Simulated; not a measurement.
# GaBO3 (R-3c): V_B-V_O, q = +1, part 2 of 2

Wanted: the geometry of V_B-V_O at charge +1 in GaBO3 (R-3c), and the states that it brings. We take a cell of 80 host atoms with 1 B and 1 O taken out.

Plane-wave PAW DFT, PBEsol; relaxation and single points of a defect supercell at fixed charge in a uniform background.

So far. Step 2 (Relaxation, PBEsol): Among the atoms that came to bonding distance: O25–O75 1.48 Å (from 2.39).

## 3. Single point

Level of this step: plane-wave PAW DFT, PBEsol; single point of a charged defect supercell on the structure relaxed with PBEsol.

Defect states can disperse in a cell of this size, so the energy is taken again at a 2×2×2 shifted mesh, on the relaxed structure. This run also reports how far each state near the gap is spread.

The sampling is now a 2×2×2 shifted mesh.

Contents of qp1.point/input.yaml:

```yaml
crystal:
  checkpoint: "../qp1.relax.run"
  host: checkpoint
total_charge: 1
basis:
  ecutwfc: 420
  xc_grid: 2
hamiltonian:
  xc: pbesol
kpoints:
  mp_grid: { grid: [2, 2, 2], shift: [0.5, 0.5, 0.5] }
scf:
  occupations: { method: fermi_dirac, width: 0.01 }
  max_iter: 60
output:
  forces: true
  eigenvalues: true
  charged_corrections:
    epsilon: [3.9, 3.9, 3.48]
    static_epsilon: [10.39, 10.39, 11.08]
    defect_position: [0.625, 0.549731, 0.200269]
  eigenstates: { localisation: true }
  populations: true
checkpoint:
  read: "../qp1.relax.run"
  write: "../qp1.point.run"
  compress: false
  write_wavefunctions: false
  write_every: 100000
```

On the command line:

```sh
dft run input.yaml --threads 4 --pin off --max-ram 14131MiB --backend cpu --events-out ev --progress --plain --runs-dir out
```

Numbers of over 12 decimals in the logs are rounded to 6 here.

Log:

```text
[...]
crystal.checkpoint: the structure is that of <dir>, a `relax` run, at its step 13: its result, under pbesol at a charge of 1 e; 78 atoms read, 0 with a starting moment; crystal.structure_sha256 for this input is
[...]
Crystal: 78 atoms, lattice volume = 688.139 Å³
Basis set: ecut = 420 eV, 13447 PW (Γ), exchange–correlation on 150×150×150 points (8 copies of the dense FFT grid, shifted against one another)
Bands: 345, of which v1, the nominal top of the filled ones, is band 267 counted from 1 (266 counted from 0)
Symmetry: 1 space group operations
[...]
k-points: 4 of 8 (time reversal used)
[...]
Stability of the state it starts from, as read at its close in the unpolarized treatment: not read negative (Ritz values of 1 − χ₀K, real part plus size of imaginary part, from 1.0 to 1.2, by its mixing steps under no symmetry)
[...]
iter 1 solved again at ethr=1.33e-6 eV; its pass at ethr=3.10e-3 eV (dr2=7.10e-3 eV) is discarded
[...]
SCF iter   8: F=-88595.666954 eV  HF=-88595.666954 eV  |F-HF|=7.80e-9  |Δ(HF+E_count)|=   7.72e-8  Δρ=1.61e-6  dr2=1.97e-8  ethr=1.87e-11  ⟨swp⟩=4.8  Hψ=4234  notcnv=0
SCF 1 converged in 8 iterations: F = -88595.666954 eV  dr2 = 1.97e-8
[...]
SCF converged after 8 iterations
Free energy (F): -88595.666954 eV
[...]
Internal energy: -88595.666954 eV  (E = F + TS)
E sigma→0 (E₀):  -88595.666954 eV
Fermi energy:    9.775740 eV
[...]
--- Forces (eV/Å), atoms counted from 1 ---
  atom   1  Ga     0.00056296    -0.00030355     0.00045166
  atom   2  Ga    -0.00492817     0.00305300     0.00233024
  [... 18 atoms left out ...]
  atom  21  Ga    -0.00285941     0.00278038     0.01465251
  [... 3 atoms left out ...]
  atom  25  O     -0.00505457     0.01874568    -0.02059265
  [... 2 atoms left out ...]
  atom  28  O      0.01864337    -0.03190279    -0.00990435
  [... 12 atoms left out ...]
  atom  41  Ga    -0.01071985     0.00608965     0.01166957
  [... 3 atoms left out ...]
  atom  45  O      0.07098517    -0.00976889    -0.00082330
  [... 2 atoms left out ...]
  atom  48  O      0.00862183     0.03120411    -0.00801220
  [... 17 atoms left out ...]
  atom  66  O      0.01025740    -0.03638635     0.00782557
  [... 1 atom left out ...]
  atom  68  O     -0.03617859     0.00926710     0.01067434
  [... 1 atom left out ...]
  atom  70  Ga     0.00286944     0.01617381    -0.01391216
  [... 4 atoms left out ...]
  atom  75  O     -0.02734449     0.01763302     0.01803632
  [... 3 atoms left out ...]
  max |Σ_I F_I| component: 1.44e-4 eV/Å
[...]
F Makov-Payne    = n/a  (the rows are of the electrons' constant alone; dft place-levels tells what screens the charge)
[...]
--- Band table (eV) ---
[...]
[... further k-points left out ...]
--- Löwdin populations: 78 sites ---
  site symbol       q [e]
     0     Ga     11.9589
     1     Ga     11.9587
  [... 18 atoms left out ...]
    20     Ga     11.9696
  [... 3 atoms left out ...]
    24      O      6.3133
  [... 2 atoms left out ...]
    27      O      6.4735
  [... 12 atoms left out ...]
    40     Ga     11.9249
  [... 3 atoms left out ...]
    44      O      6.4833
  [... 2 atoms left out ...]
    47      O      6.4671
  [... 17 atoms left out ...]
    65      O      6.4716
  [... 1 atom left out ...]
    67      O      6.4687
  [... 1 atom left out ...]
    69     Ga     11.9236
  [... 4 atoms left out ...]
    74      O      6.3341
  [... 3 atoms left out ...]
  spilling = 0.004398 (of n_electrons = 534.000000)
```

Wall time 95 s (4 threads of Arm Neoverse V1, shared host); peak memory 4.4 GiB.

In the SCF lines HF is the Harris–Foulkes energy and dr2 the Hartree energy of the density residual, in eV; the loop may stop once dr2 is under the threshold and the program's other checks hold. Hψ counts applications of the Hamiltonian.

Under PBEsol at a 2×2×2 shifted mesh the largest force component on this structure is 0.07 eV/Å.

From eigenstates.tsv, first k-point; energies on the run's zero. The participation number counts the atoms that a state is spread over, of 78; bands count from 0.

```tsv
spin	band	energy (eV)	occupation	participation	largest share on	share
both	261	7.221	2.00	27.7	O55	0.09
both	262	7.236	2.00	29.8	O29	0.07
both	263	7.267	2.00	30.1	O74	0.07
both	264	7.281	2.00	22.8	O78	0.11
both	265	8.196	2.00	3.4	O75	0.43
both	266	8.390	2.00	3.0	O75	0.46
both	267	11.135	0.00	35.3	Ga41	0.09
both	268	11.730	0.00	9.5	O75	0.21
both	269	11.933	0.00	56.9	Ga41	0.04
both	270	12.479	0.00	25.5	Ga70	0.11
both	271	12.745	0.00	16.5	Ga41	0.18
```

Under PBEsol at the first k-point of a 2×2×2 shifted mesh, the highest filled state is spread over 3 of 78 atoms, and the lowest empty one, 2.74 eV above it, is spread over 35 of 78 atoms.

Löwdin populations of the atoms near the centre, and their excess over far atoms of the same element, which can also hold differences between inequivalent host sites (the log counts sites from 0):

```tsv
atom	distance from the centre (Å)	electrons	excess
O75	1.54	6.334	-0.147
O25	1.72	6.313	-0.168
O66	2.59	6.472	-0.009
O28	2.60	6.473	-0.007
Ga70	2.62	11.924	-0.036
Ga41	2.62	11.925	-0.035
O68	2.72	6.469	-0.012
O48	2.76	6.467	-0.014
```

From the caveats of place-levels on the PBEsol run of this state at a 2×2×2 shifted mesh, each cut to its opening words:

- charge +1: it parts from the run at its places by a charge that spreads by about 2.4 Å along one vector (1.3 Å or more is wide), by its potential at epsilon [3.9, 3.9, [...]
- charge +1: the far atoms show a dipole or second moment of the defect's charge, for which the correction takes or leaves out 0.117 eV: further moments aren't read, and [...]
- charge +1: its displacements don't fall off away from the defect: farther atoms stand 0.043 Å off the host's places

## 4. Results

| Quantity | Value |
| --- | --- |
| charge | +1 |
| total moment | none, the run has no spin polarisation |
| energy gained in the first finished relaxation of this state as set up | 4.21 eV, from the randomly displaced start |
| largest displacement from the ideal sites | 0.61 Å |
| atoms nearest to the centre | O 1.54, O 1.72, O 2.59, O 2.60, Ga 2.62, Ga 2.62 Å |
| highest filled state at the first k-point | spread over 3 of 78 atoms |
| lowest empty state at the first k-point | 2.74 eV above it, spread over 35 of 78 atoms |

**Reading.** At charge +1 the cell relaxes by 4.21 eV from its start (a figure that depends in part on that start) in its first finished relaxation; after the last one (PBEsol) atoms stand up to 0.61 Å from the ideal sites; at the first k-point the highest filled state is spread over 3 of 78 atoms and the lowest empty one lies 2.74 eV above it. place-levels (PBEsol) holds charge +1 at 0 μB (lowest) and 2 μB (0.90 eV over the lowest), and puts (+1/0) at 1.29 eV above the valence top, with a gap of 4.17 eV. The energy fell by 4.207 eV from the randomly displaced start; against the sites as typed, O75 ends farthest off, by 0.61 Å, once the mean shift is taken out. Against a neutral run at the same places, place-levels reads the difference in charge as wide (2.41 Å where it is widest against the cell, wide from 1.32 Å); the carrier so read can be that of either run. Keep in mind: PBEsol makes the gap too small and tends to spread out bound carriers.

[Logs are printed without paths, hosts, clocks, repeated set-up lines and the standing remarks that a program may print on its own settings, such as how far it seeks lower states.]

[Hosts, paths, dates, database ids (printed as entryN), source tags and the programs' standing remarks are cut or masked in the printed files.]

[A defect's name tells the site on which it was built; relaxed atoms can leave that site.]

[For some hosts the program warned that the k-mesh of the response run may be too coarse for force constants and the static dielectric constant; such warnings are not shown here.]
